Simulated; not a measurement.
**SiO2 (P3_121): Ru_Si, q = 0**

Aim: the structure, spin and electronic states of Ru_Si in SiO2 (P3_121) with charge 0. The model is a cell of 72 host atoms with 1 Si taken out and 1 Ru put in.

Calculated with an electronic-structure code; plane-wave PAW DFT, r2SCAN; relaxation and single points of a defect supercell.

## Step 1: The structure

The cell holds 72 atoms: 23 Si, 48 O and 1 Ru. Its edges and angles: a = 9.842 Å, b = 9.842 Å, c = 10.833 Å, α = 90.0°, β = 90.0°, γ = 120.0°. It derives from SiO2 (space group P3_121). Nearest the centre at fractional (0.266, 0.266, 0.500): Ru10 at 0.00 Å, O9 at 1.61 Å, O14 at 1.61 Å, O16 at 1.62 Å, O4 at 1.62 Å, Si30 at 3.06 Å, Si38 at 3.06 Å, Si12 at 3.06 Å.

The host's dielectric constants go in as inputs: (2.49, 2.49, 2.52) for the electrons alone, (4.64, 4.64, 4.86) with the ions, computed on the host (DFPT, PBEsol, on the r2SCAN cell), and a cell off the functional's own equilibrium shifts the ionic part.

The cell's shortest repeat is 9.8 Å.

The total moment is held at 4 μB.

## Step 2: Geometry, r2SCAN

Each atom starts 0.05 Å or so off its site in a random direction: a symmetric start keeps its symmetry, and would miss off-centre moves and Jahn–Teller distortions. Forces are taken at one point at (¼, ¼, ¼). The moment is locked at 4 μB to get this spin state; other moments, where tried, are runs of their own.

The input, q0_M4.relax/input.yaml:

```yaml
crystal:
  lattice:
    - [9.84220413, 0.0, 0.0]
    - [-4.92110207, 8.52359881, 0.0]
    - [0.0, 0.0, 10.83306953]
  atoms:
    - { symbol: Si, position: [0.26551436, 0.26551436, 0.0] }
    - { symbol: Si, position: [0.0, 0.23448564, 0.33333333] }
    - { symbol: Si, position: [0.23448564, 0.0, 0.16666667] }
    - { symbol: O, position: [0.13451903, 0.2066065, 0.39229212] }
    - { symbol: O, position: [0.2933935, 0.42791253, 0.05895878] }
    - { symbol: O, position: [0.07208747, 0.36548097, 0.22562545] }
    - { symbol: O, position: [0.2066065, 0.13451903, 0.10770788] }
    - { symbol: O, position: [0.36548097, 0.07208747, 0.27437455] }
    - { symbol: O, position: [0.42791253, 0.2933935, 0.44104122] }
    - { symbol: Ru, position: [0.26551436, 0.26551436, 0.5], spin: 4.0 }
    - { symbol: Si, position: [0.0, 0.23448564, 0.83333333] }
    - { symbol: Si, position: [0.23448564, 0.0, 0.66666667] }
    - { symbol: O, position: [0.13451903, 0.2066065, 0.89229212] }
    - { symbol: O, position: [0.2933935, 0.42791253, 0.55895878] }
    - { symbol: O, position: [0.07208747, 0.36548097, 0.72562545] }
    - { symbol: O, position: [0.2066065, 0.13451903, 0.60770788] }
    - { symbol: O, position: [0.36548097, 0.07208747, 0.77437455] }
    - { symbol: O, position: [0.42791253, 0.2933935, 0.94104122] }
    - { symbol: Si, position: [0.26551436, 0.76551436, 0.0] }
    - { symbol: Si, position: [0.0, 0.73448564, 0.33333333] }
    - { symbol: Si, position: [0.23448564, 0.5, 0.16666667] }
    - { symbol: O, position: [0.13451903, 0.7066065, 0.39229212] }
    - { symbol: O, position: [0.2933935, 0.92791253, 0.05895878] }
    - { symbol: O, position: [0.07208747, 0.86548097, 0.22562545] }
    - { symbol: O, position: [0.2066065, 0.63451903, 0.10770788] }
    - { symbol: O, position: [0.36548097, 0.57208747, 0.27437455] }
    - { symbol: O, position: [0.42791253, 0.7933935, 0.44104122] }
    - { symbol: Si, position: [0.26551436, 0.76551436, 0.5] }
    - { symbol: Si, position: [0.0, 0.73448564, 0.83333333] }
    - { symbol: Si, position: [0.23448564, 0.5, 0.66666667] }
    - { symbol: O, position: [0.13451903, 0.7066065, 0.89229212] }
    - { symbol: O, position: [0.2933935, 0.92791253, 0.55895878] }
    - { symbol: O, position: [0.07208747, 0.86548097, 0.72562545] }
    - { symbol: O, position: [0.2066065, 0.63451903, 0.60770788] }
    - { symbol: O, position: [0.36548097, 0.57208747, 0.77437455] }
    - { symbol: O, position: [0.42791253, 0.7933935, 0.94104122] }
    - { symbol: Si, position: [0.76551436, 0.26551436, 0.0] }
    - { symbol: Si, position: [0.5, 0.23448564, 0.33333333] }
    - { symbol: Si, position: [0.73448564, 0.0, 0.16666667] }
    - { symbol: O, position: [0.63451903, 0.2066065, 0.39229212] }
    - { symbol: O, position: [0.7933935, 0.42791253, 0.05895878] }
    - { symbol: O, position: [0.57208747, 0.36548097, 0.22562545] }
    - { symbol: O, position: [0.7066065, 0.13451903, 0.10770788] }
    - { symbol: O, position: [0.86548097, 0.07208747, 0.27437455] }
    - { symbol: O, position: [0.92791253, 0.2933935, 0.44104122] }
    - { symbol: Si, position: [0.76551436, 0.26551436, 0.5] }
    - { symbol: Si, position: [0.5, 0.23448564, 0.83333333] }
    - { symbol: Si, position: [0.73448564, 0.0, 0.66666667] }
    - { symbol: O, position: [0.63451903, 0.2066065, 0.89229212] }
    - { symbol: O, position: [0.7933935, 0.42791253, 0.55895878] }
    - { symbol: O, position: [0.57208747, 0.36548097, 0.72562545] }
    - { symbol: O, position: [0.7066065, 0.13451903, 0.60770788] }
    - { symbol: O, position: [0.86548097, 0.07208747, 0.77437455] }
    - { symbol: O, position: [0.92791253, 0.2933935, 0.94104122] }
    - { symbol: Si, position: [0.76551436, 0.76551436, 0.0] }
    - { symbol: Si, position: [0.5, 0.73448564, 0.33333333] }
    - { symbol: Si, position: [0.73448564, 0.5, 0.16666667] }
    - { symbol: O, position: [0.63451903, 0.7066065, 0.39229212] }
    - { symbol: O, position: [0.7933935, 0.92791253, 0.05895878] }
    - { symbol: O, position: [0.57208747, 0.86548097, 0.22562545] }
    - { symbol: O, position: [0.7066065, 0.63451903, 0.10770788] }
    - { symbol: O, position: [0.86548097, 0.57208747, 0.27437455] }
    - { symbol: O, position: [0.92791253, 0.7933935, 0.44104122] }
    - { symbol: Si, position: [0.76551436, 0.76551436, 0.5] }
    - { symbol: Si, position: [0.5, 0.73448564, 0.83333333] }
    - { symbol: Si, position: [0.73448564, 0.5, 0.66666667] }
    - { symbol: O, position: [0.63451903, 0.7066065, 0.89229212] }
    - { symbol: O, position: [0.7933935, 0.92791253, 0.55895878] }
    - { symbol: O, position: [0.57208747, 0.86548097, 0.72562545] }
    - { symbol: O, position: [0.7066065, 0.63451903, 0.60770788] }
    - { symbol: O, position: [0.86548097, 0.57208747, 0.77437455] }
    - { symbol: O, position: [0.92791253, 0.7933935, 0.94104122] }
  host:
    repeats: [2, 2, 2]
    atoms:
      - { symbol: Si, position: [0.53102872, 0.53102872, 0.0] }
      - { symbol: Si, position: [0.0, 0.46897128, 0.66666667] }
      # ... 7 more atoms of the perfect host
basis:
  ecutwfc: 500
  xc_grid: 2
hamiltonian:
  xc: r2scan
  pseudopotentials: { kind: paw, paw: { folder: soft_1 } }
kpoints:
  mp_grid: { grid: [1, 1, 1], shift: [0.25, 0.25, 0.25] }
magnetization:
  spin_polarized: true
  initial_magnetization: 4
  spin_locking: { lock_magnetization: hard }
scf:
  occupations: { method: fixed }
  max_iter: 80
output:
  forces: true
  charged_corrections:
    epsilon: [2.49, 2.49, 2.52]
    static_epsilon: [4.64, 4.64, 4.86]
    defect_position: [0.265514, 0.265514, 0.5]
relax:
  f_tol: 0.02
  max_steps: 80
  random_displacement: { amplitude: 0.05, seed: 6157 }
checkpoint:
  write: "../q0_M4.relax.run"
  compress: false
  write_wavefunctions: true
  write_every: 100000
```

Command:

```console
dft run input.yaml --threads 4 --pin off --max-ram 15073MiB --backend cpu --events-out ev --progress --plain --runs-dir out
```

Numbers of over 12 decimals in the logs are rounded to 6 here.

What it wrote:

```text
[... repeated set-up lines and file paths are left out, and long positions are rounded to six places ...]
Warning: This run holds its total moment fixed (magnetization.spin_locking.lock_magnetization: hard) and mixes its density by anderson or broyden (scf.mixing.algorithm, typed or taken by auto). [...]
Engine: dft, aarch64-unknown-linux-gnu
Pseudopotentials: kind: paw
Pseudopotential: Si, paw, valence charge 4, recommended cutoff 500 eV (meta_gga), soft_1/Si.paw
Pseudopotential: O, paw, valence charge 6, recommended cutoff 500 eV (meta_gga), soft_1/O.paw
Pseudopotential: Ru, paw, valence charge 16, recommended cutoff 500 eV (meta_gga), soft_1/Ru.paw
Functional definition: r2SCAN
  parameter k0 = 0.174
  parameter k1 = 0.065
  parameter a1 = 4.9479
  exchange = r2scan_x(k0 = k0, k1 = k1, a1 = a1)
  correlation = r2scan_c
Crystal: 72 atoms, lattice volume = 908.797 Å³
Basis set: ecut = 500 eV, 23025 PW (Γ), exchange–correlation on 144×144×160 points (8 copies of the dense FFT grid, shifted against one another)
Bands: 272, of which v1, the nominal top of the filled ones, is band 198 counted from 1 (197 counted from 0)
Symmetry: 1 space group operations
k-points: 1
Non-local potential: Si, projectors of the file, l = 0: 2, l = 1: 2, l = 2: 1
Non-local potential: O, projectors of the file, l = 0: 2, l = 1: 2, l = 2: 1
Non-local potential: Ru, projectors of the file, l = 0: 3, l = 1: 2, l = 2: 2, l = 3: 1
PAW form: soft (Blöchl's): semilocal exchange-correlation on the pseudo side does not see the compensation charge
PAW frozen core: Si, regenerated for the run's functional (the file was generated under x = pbe(κ = 0.804, μ = 0.219515), c = pbe(β = 0.066725))
PAW frozen core: O, regenerated for the run's functional (the file was generated under x = pbe(κ = 0.804, μ = 0.219515), c = pbe(β = 0.066725))
PAW frozen core: Ru, regenerated for the run's functional (the file was generated under x = pbe(κ = 0.804, μ = 0.219515), c = pbe(β = 0.066725))
PAW one-centre angular grid: Si, 302 points (default); XC on 160 Gauss nodes
PAW one-centre angular grid: O, 302 points (default); XC on 160 Gauss nodes
PAW one-centre angular grid: Ru, 590 points (default); XC on 160 Gauss nodes
Initial density: superposition of atomic densities (chi_scale 0.1, normalization cell, long waves kept (reshape's long-wave potential 0.27 eV rms))
Starting moments: Σ|m| = 4 μB on 1 of 72 sites
Initial wavefunctions: pseudopotential atomic-orbital guess
Functional: x = r2scan, c = r2scan; τ floored in thin density (d = 2e-4 eV/Å³)
SCF iter   1: F=—  HF=-47980.661970 eV  |F-HF|=—  |Δ(HF+E_count)|=         —  Δρ=6.72e-2 (↑6.72e-2 ↓6.56e-2)  dr2=1.40e2  dr2_τ=4.28e0  dr2_m=1.45e0  M=4.000 μB ∫|m|=4.025 μB  β_m=1.20  ethr=3.10e-3  ⟨swp⟩=5.0  Hψ=1774  notcnv=0  defer=140
preconditioner: auto → Resta (q_TF=auto, 2.376 Å⁻¹)  ε∞=2.9  [insulator: Δε(μ)=0.210 eV  Ē_g=15.087 eV  n_scr=212 (ndim 8)  ℏωp=21.0 eV  f_vac=0.005  ε∞_Penn≈2.9]
spin=Collinear: Resta preconditioning applied to the charge; magnetization (m = ρ↑ − ρ↓) channel mixes plain (no charge-response kernel on spin).
SCF iter   2: F=—  HF=-47954.584344 eV  |F-HF|=—  |Δ(HF+E_count)|=    2.61e1  Δρ=3.25e-2 (↑3.25e-2 ↓3.23e-2)  dr2=3.66e1  dr2_τ=4.30e-1  dr2_m=8.35e-3  M=4.000 μB ∫|m|=4.047 μB  β_m=1.20  ethr=3.10e-3  ⟨swp⟩=3.0  Hψ=971  notcnv=0  defer=144  κ⁻¹=1.0e0(r=1)
SCF iter   3: F=—  HF=-47951.851007 eV  |F-HF|=—  |Δ(HF+E_count)|=    2.73e0  Δρ=1.63e-2 (↑1.63e-2 ↓1.63e-2)  dr2=5.05e0  dr2_τ=8.97e-2  dr2_m=1.05e-2  M=4.000 μB ∫|m|=4.053 μB  β_m=1.20  ethr=3.10e-3  ⟨swp⟩=3.0  Hψ=810  notcnv=0  defer=144  κ⁻¹=5.8e-2(r=2)
SCF iter   4: F=—  HF=-47952.477330 eV  |F-HF|=—  |Δ(HF+E_count)|=   6.26e-1  Δρ=1.03e-2 (↑1.03e-2 ↓1.03e-2)  dr2=1.65e0  dr2_τ=3.92e-2  dr2_m=1.75e-3  M=4.000 μB ∫|m|=4.047 μB  β_m=1.20  ethr=1.28e-3  ⟨swp⟩=2.5  Hψ=574  notcnv=0  defer=143  κ⁻¹=7.6e-3(r=3)
SCF iter   5: F=—  HF=-47952.790548 eV  |F-HF|=—  |Δ(HF+E_count)|=   3.13e-1  Δρ=1.94e-3 (↑1.94e-3 ↓1.72e-3)  dr2=7.70e-2  dr2_τ=1.95e-3  dr2_m=2.11e-3  M=4.000 μB ∫|m|=4.039 μB  β_m=1.20  ethr=4.17e-4  ⟨swp⟩=3.5  Hψ=812  notcnv=0  defer=144  κ⁻¹=6.7e-4(r=4)
SCF iter   6: F=—  HF=-47952.817695 eV  |F-HF|=—  |Δ(HF+E_count)|=   2.71e-2  Δρ=1.28e-3 (↑1.28e-3 ↓1.14e-3)  dr2=2.73e-2  dr2_τ=5.94e-4  dr2_m=2.62e-4  M=4.000 μB ∫|m|=4.039 μB  β_m=1.20  ethr=1.94e-5  ⟨swp⟩=3.0  Hψ=888  notcnv=0  defer=144  κ⁻¹=1.9e-4(r=5)
SCF iter   7: F=—  HF=-47952.826026 eV  |F-HF|=—  |Δ(HF+E_count)|=   8.33e-3  Δρ=7.18e-4 (↑7.00e-4 ↓7.18e-4)  dr2=9.80e-3  dr2_τ=2.12e-4  dr2_m=3.59e-5  M=4.000 μB ∫|m|=4.039 μB  β_m=1.20  ethr=6.89e-6  ⟨swp⟩=2.5  Hψ=811  notcnv=0  defer=144  κ⁻¹=5.0e-5(r=6)
SCF iter   8: F=—  HF=-47952.833328 eV  |F-HF|=—  |Δ(HF+E_count)|=   7.30e-3  Δρ=3.53e-4 (↑3.53e-4 ↓1.97e-4)  dr2=9.42e-4  dr2_τ=6.14e-5  dr2_m=3.17e-4  M=4.000 μB ∫|m|=4.039 μB  β_m=1.20  ethr=2.48e-6  ⟨swp⟩=2.0  Hψ=877  notcnv=0  defer=144  κ⁻¹=8.3e-6(r=7)
SCF iter   9: F=—  HF=-47952.834221 eV  |F-HF|=—  |Δ(HF+E_count)|=   8.93e-4  Δρ=4.34e-4 (↑4.34e-4 ↓1.47e-4)  dr2=1.21e-3  dr2_τ=4.74e-5  dr2_m=2.57e-4  M=4.000 μB ∫|m|=4.039 μB  β_m=1.20  ethr=2.38e-7  ⟨swp⟩=2.5  Hψ=811  notcnv=0  defer=144  κ⁻¹=1.7e-6(r=8)
SCF iter  10: F=—  HF=-47952.834311 eV  |F-HF|=—  |Δ(HF+E_count)|=   8.95e-5  Δρ=4.16e-4 (↑4.16e-4 ↓1.50e-4)  dr2=1.19e-3  dr2_τ=4.12e-5  dr2_m=2.13e-4  M=4.000 μB ∫|m|=4.039 μB  β_m=1.20  ethr=2.38e-7  ⟨swp⟩=2.0  Hψ=613  notcnv=0  defer=144  κ⁻¹=1.4e-7(r=8)
SCF iter  11: F=—  HF=-47952.834702 eV  |F-HF|=—  |Δ(HF+E_count)|=   3.91e-4  Δρ=1.56e-4 (↑1.56e-4 ↓1.23e-4)  dr2=3.51e-4  dr2_τ=7.10e-6  dr2_m=1.13e-5  M=4.000 μB ∫|m|=4.040 μB  β_m=1.20  ethr=2.38e-7  ⟨swp⟩=3.0  Hψ=817  notcnv=0  defer=144  κ⁻¹=5.5e-7(r=8)
SCF iter  12: F=—  HF=-47952.834913 eV  |F-HF|=—  |Δ(HF+E_count)|=   2.11e-4  Δρ=6.01e-5 (↑4.78e-5 ↓6.01e-5)  dr2=5.27e-5  dr2_τ=1.18e-6  dr2_m=2.69e-6  M=4.000 μB ∫|m|=4.040 μB  β_m=1.20  ethr=8.87e-8  ⟨swp⟩=2.0  Hψ=808  notcnv=0  defer=144  κ⁻¹=8.4e-7(r=8)
SCF iter  13: F=—  HF=-47952.834960 eV  |F-HF|=—  |Δ(HF+E_count)|=   4.68e-5  Δρ=3.02e-5 (↑2.65e-5 ↓3.02e-5)  dr2=1.37e-5  dr2_τ=5.00e-7  dr2_m=1.51e-6  M=4.000 μB ∫|m|=4.040 μB  β_m=1.20  ethr=1.33e-8  ⟨swp⟩=2.0  Hψ=714  notcnv=0  defer=144  κ⁻¹=2.8e-5(r=8)
SCF iter  14: F=-47952.834976 eV  HF=-47952.834973 eV  |F-HF|=2.08e-6  |Δ(HF+E_count)|=   1.37e-5  Δρ=1.80e-5 (↑1.80e-5 ↓1.18e-5)  dr2=3.82e-6  dr2_τ=1.33e-7  dr2_m=3.42e-7  M=4.000 μB ∫|m|=4.040 μB  ethr=2.53e-9  ⟨swp⟩=4.5  Hψ=1721  notcnv=0
SCF 1 converged in 14 iterations: F = -47952.834976 eV  dr2 = 3.82e-6
[...]
relax step   4: F+E_penalty+E_count = -47964.73532357 eV  Δ(F+E_penalty+E_count) = -5.229e-1 eV  max|allowed force component| = 4.882e-1 eV/Å  Δτ_max = 0.2000 Å  (8 SCF iters, dr2 threshold 5.47e-5 eV, accepted)
relax step   5: F+E_penalty+E_count = -47964.95191924 eV  Δ(F+E_penalty+E_count) = -2.166e-1 eV  max|allowed force component| = 2.598e-1 eV/Å  Δτ_max = 0.2000 Å  (9 SCF iters, dr2 threshold 1.49e-5 eV, accepted)
relax step   6: F+E_penalty+E_count = -47964.97676716 eV  Δ(F+E_penalty+E_count) = -2.485e-2 eV  max|allowed force component| = 1.431e-1 eV/Å  Δτ_max = 0.0500 Å  (7 SCF iters, dr2 threshold 1.84e-5 eV, accepted)
relax step   7: F+E_penalty+E_count = -47964.97864421 eV  Δ(F+E_penalty+E_count) = -1.877e-3 eV  max|allowed force component| = 1.129e-1 eV/Å  Δτ_max = 0.0630 Å  (8 SCF iters, dr2 threshold 5.80e-6 eV, accepted)
relax step   8: F+E_penalty+E_count = -47964.97923405 eV  Δ(F+E_penalty+E_count) = -5.898e-4 eV  max|allowed force component| = 7.052e-2 eV/Å  Δτ_max = 0.0254 Å  (7 SCF iters, dr2 threshold 3.87e-6 eV, accepted)
relax step   9: F+E_penalty+E_count = -47964.98132795 eV  Δ(F+E_penalty+E_count) = -2.094e-3 eV  max|allowed force component| = 1.183e-2 eV/Å  Δτ_max = 0.0160 Å  (6 SCF iters, dr2 threshold 1.94e-6 eV, accepted)
iter 1 solved again at ethr=4.27e-10 eV; its pass at ethr=3.10e-3 eV (dr2=1.69e-6 eV) is discarded
SCF iter   1: F=—  HF=-47964.981327 eV  |F-HF|=—  |Δ(HF+E_count)|=         —  Δρ=9.65e-6 (↑8.78e-6 ↓9.65e-6)  dr2=1.69e-6  dr2_τ=4.97e-8  dr2_m=4.62e-8  M=4.000 μB ∫|m|=4.072 μB  β_m=1.20  ethr=4.27e-10  ⟨swp⟩=1.0  Hψ=1236  notcnv=0  defer=136
SCF iter   2: F=—  HF=-47964.981328 eV  |F-HF|=—  |Δ(HF+E_count)|=   5.06e-7  Δρ=6.31e-6 (↑6.22e-6 ↓6.31e-6)  dr2=8.44e-7  dr2_τ=1.71e-8  dr2_m=1.56e-9  M=4.000 μB ∫|m|=4.072 μB  β_m=1.20  ethr=4.27e-10  ⟨swp⟩=2.0  Hψ=610  notcnv=0  defer=136  κ⁻¹=1.0e0(r=1)
SCF iter   3: F=—  HF=-47964.981328 eV  |F-HF|=—  |Δ(HF+E_count)|=   5.65e-7  Δρ=2.85e-6 (↑2.83e-6 ↓2.85e-6)  dr2=2.15e-7  dr2_τ=4.10e-9  dr2_m=1.11e-9  M=4.000 μB ∫|m|=4.072 μB  β_m=1.20  ethr=2.13e-10  ⟨swp⟩=2.5  Hψ=804  notcnv=0  defer=136  κ⁻¹=9.9e-2(r=2)
SCF iter   4: F=-47964.981328 eV  HF=-47964.981328 eV  |F-HF|=3.34e-8  |Δ(HF+E_count)|=   1.97e-7  Δρ=1.06e-6 (↑1.01e-6 ↓1.06e-6)  dr2=3.90e-8  dr2_τ=9.20e-10  dr2_m=7.98e-10  M=4.000 μB ∫|m|=4.072 μB  ethr=2.53e-11  ⟨swp⟩=4.0  Hψ=1445  notcnv=0
SCF 10 converged in 4 iterations: F = -47964.981328 eV  dr2 = 3.90e-8
relax step  10: F+E_penalty+E_count = -47964.98132835 eV  Δ(F+E_penalty+E_count) = -3.950e-7 eV  max|allowed force component| = 1.183e-2 eV/Å  Δτ_max = 0.0000 Å  (4 SCF iters, accepted)
NSCF: frozen V_eff on 1 k-points
the band table was solved once a step of the walk had ended and its energy, with any forces and stress, was formed, with the checks that follow a solve (2971 applications of the Hamiltonian). They found nothing against the state; [...]
iter 1 solved again at ethr=9.83e-12 eV; its pass at ethr=3.10e-3 eV (dr2=3.89e-8 eV) is discarded
SCF iter   1: F=—  HF=-47964.981328 eV  |F-HF|=—  |Δ(HF+E_count)|=         —  Δρ=1.06e-6 (↑1.01e-6 ↓1.06e-6)  dr2=3.90e-8  dr2_τ=9.19e-10  dr2_m=8.00e-10  M=4.000 μB ∫|m|=4.072 μB  β_m=1.20  ethr=9.83e-12  ⟨swp⟩=1.0  Hψ=1510  notcnv=0
SCF iter   2: F=-47964.981328 eV  HF=-47964.981328 eV  |F-HF|=2.11e-8  |Δ(HF+E_count)|=   1.56e-8  Δρ=7.57e-7 (↑7.49e-7 ↓7.57e-7)  dr2=2.37e-8  dr2_τ=2.49e-10  dr2_m=1.70e-11  M=4.000 μB ∫|m|=4.072 μB  ethr=9.83e-12  ⟨swp⟩=2.5  Hψ=949  notcnv=0
SCF 11 converged in 2 iterations: F = -47964.981328 eV  dr2 = 2.37e-8
NSCF: frozen V_eff on 1 k-points
the band table was solved once a step of the walk had ended and its energy, with any forces and stress, was formed, with the checks that follow a solve (1895 applications of the Hamiltonian). They found nothing against the state; [...]
SCF converged after 2 iterations
Stability not checked: this state was not tested for a lower state beside it, because the mixer in use, unlike msr1, does not test its closes by its own steps (another_mixer; see scf.mixing.algorithm and scf.lower_state_search)
Magnetization: 4.0000 μB (200.0000 up, 196.0000 down)
Absolute magnetization: 4.0725 μB (∫|ρ↑−ρ↓|, with the PAW one-centre terms)
Spin contamination: 0.0126 ħ² per cell (⟨S²⟩ above its minimum at these occupations)
Per-site moments (μB) at R_I (Å): [(1.0156552224162662e-5, 0.666492), (0.00403069, 0.665881), (7.477288613415146e-5, 0.663854), [... 69 left out ...]
Free energy (F): -47964.981328 eV
Harris-Foulkes:  -47964.981328 eV  (|F-HF|=2.11e-8)
Internal energy: -47964.981328 eV  (E = F + TS)
E sigma→0 (E₀):  -47964.981328 eV
Fermi energy:    4.130394 (↑ 4.130394, ↓ 2.220374) eV
--- Per-component energies (eV) ---
  E_band       = -2222.856811
  E_kinetic    = 9805.479441
  E_local      = -26055.157533  (includes V_loc(G=0)·N_el)
  E_nonlocal   = 3384.944296
  E_hartree    = 9601.170490
  E_xc         = -4828.446992
  E_vxc        = -6404.766162  (∫ρ·V_xc dr)
  E_paw        = -23403.414074  (= ΣΔE_a)
  E_vpaw       = -2559.032761  (= ΣTr[D̂ρ^β])
  E_aug_tail   = 0.014206  (compensation charges beyond the density's cutoff)
  E_vtau       = 403.320035  (kinetic-family band-sum trace: ∫τ·v_τ [+ j·A + Jᵃ·Aᵃ] dr)
  E_ewald      = -16465.969074
  E_core_change = -3.602088  (= ΣΔE_core)
  E_smearing   = -0.000000  (= −TS)
  E_closure    = 0.000000  (closes the sum)
  Σ components = -47964.981328   (vs F -47964.981328, Δ=0.00e0)
--- Forces (eV/Å), atoms counted from 1 ---
  atom   1  Si    -0.00322872    -0.00680605     0.00119840
  atom   2  Si     0.00132069    -0.00369900    -0.00670681
  [... 1 atom left out ...]
  atom   4  O      0.01182597    -0.00065194     0.00287782
  [... 4 atoms left out ...]
  atom   9  O      0.00504870     0.00188275    -0.00868641
  atom  10  Ru    -0.00198048    -0.00850364    -0.00409347
  [... 1 atom left out ...]
  atom  12  Si    -0.00395820    -0.00166298     0.00551041
  [... 1 atom left out ...]
  atom  14  O     -0.00323862     0.00886080     0.00963782
  [... 1 atom left out ...]
  atom  16  O     -0.00627536     0.00991251    -0.00097969
  [... 13 atoms left out ...]
  atom  30  Si     0.00756280    -0.00647973    -0.00250146
  [... 1 atom left out ...]
  atom  32  O     -0.00002177    -0.00038082    -0.00238743
  [... 5 atoms left out ...]
  atom  38  Si    -0.00978062     0.00380428     0.00223730
  [... 34 atoms left out ...]
  max |Σ_I F_I| component: 1.20e-3 eV/Å
--- Band table (eV) ---
  k-point 0 ↑: bands = ["-73.4160", "-42.7156", "-42.6926", "-42.6263", [... 264 left out ...] "15.0842", "15.1902", "15.2303", "15.2592"]
  k-point 0 ↓: bands = ["-70.5681", "-40.0175", "-39.7634", "-39.1881", [... 264 left out ...] "15.1288", "15.2145", "15.2653", "15.2888"]
--- Relaxed structure (10 steps of the walk, 10 accepted, 0 SCFs on fresh bases) ---
  F+E_penalty+E_count = -47964.98132835 eV   max|allowed force component| = 1.183e-2 eV/Å
  atoms:
    - { symbol: Si, position: [0.273286, 0.273399, -0.000104] }
    - { symbol: Si, position: [0.007541, 0.237672, 0.319930] }
    [... 1 atom left out ...]
    - { symbol: O, position: [0.162058, 0.225091, 0.351526] }
    [... 4 atoms left out ...]
    - { symbol: O, position: [0.447716, 0.251646, 0.450634] }
    - { symbol: Ru, position: [0.283604, 0.283660, 0.499923] }
    [... 1 atom left out ...]
    - { symbol: Si, position: [0.237502, 0.007557, 0.679878] }
    [... 1 atom left out ...]
    - { symbol: O, position: [0.251566, 0.447741, 0.549190] }
    [... 1 atom left out ...]
    - { symbol: O, position: [0.224843, 0.162020, 0.648262] }
    [... 13 atoms left out ...]
    - { symbol: Si, position: [0.216172, 0.515375, 0.673445] }
    [... 1 atom left out ...]
    - { symbol: O, position: [0.283308, 0.943070, 0.557968] }
    [... 5 atoms left out ...]
    - { symbol: Si, position: [0.515299, 0.216268, 0.326341] }
    [... 34 atoms left out ...]
```

The job ended after 6.8 min (4 threads of Arm Neoverse V1, shared host; peak memory 3.7 GiB).

(Continued in part 2 of 2.)

[Logs are printed without paths, hosts, clocks, repeated set-up lines and the standing remarks that a program may print on its own settings, such as how far it seeks lower states.]

[Hosts, paths, dates, database ids (printed as entryN), source tags and the programs' standing remarks are cut or masked in the printed files.]

[A defect's name tells the site on which it was built; relaxed atoms can leave that site.]

[For some hosts the program warned that the k-mesh of the response run may be too coarse for force constants and the static dielectric constant; such warnings are not shown here.]
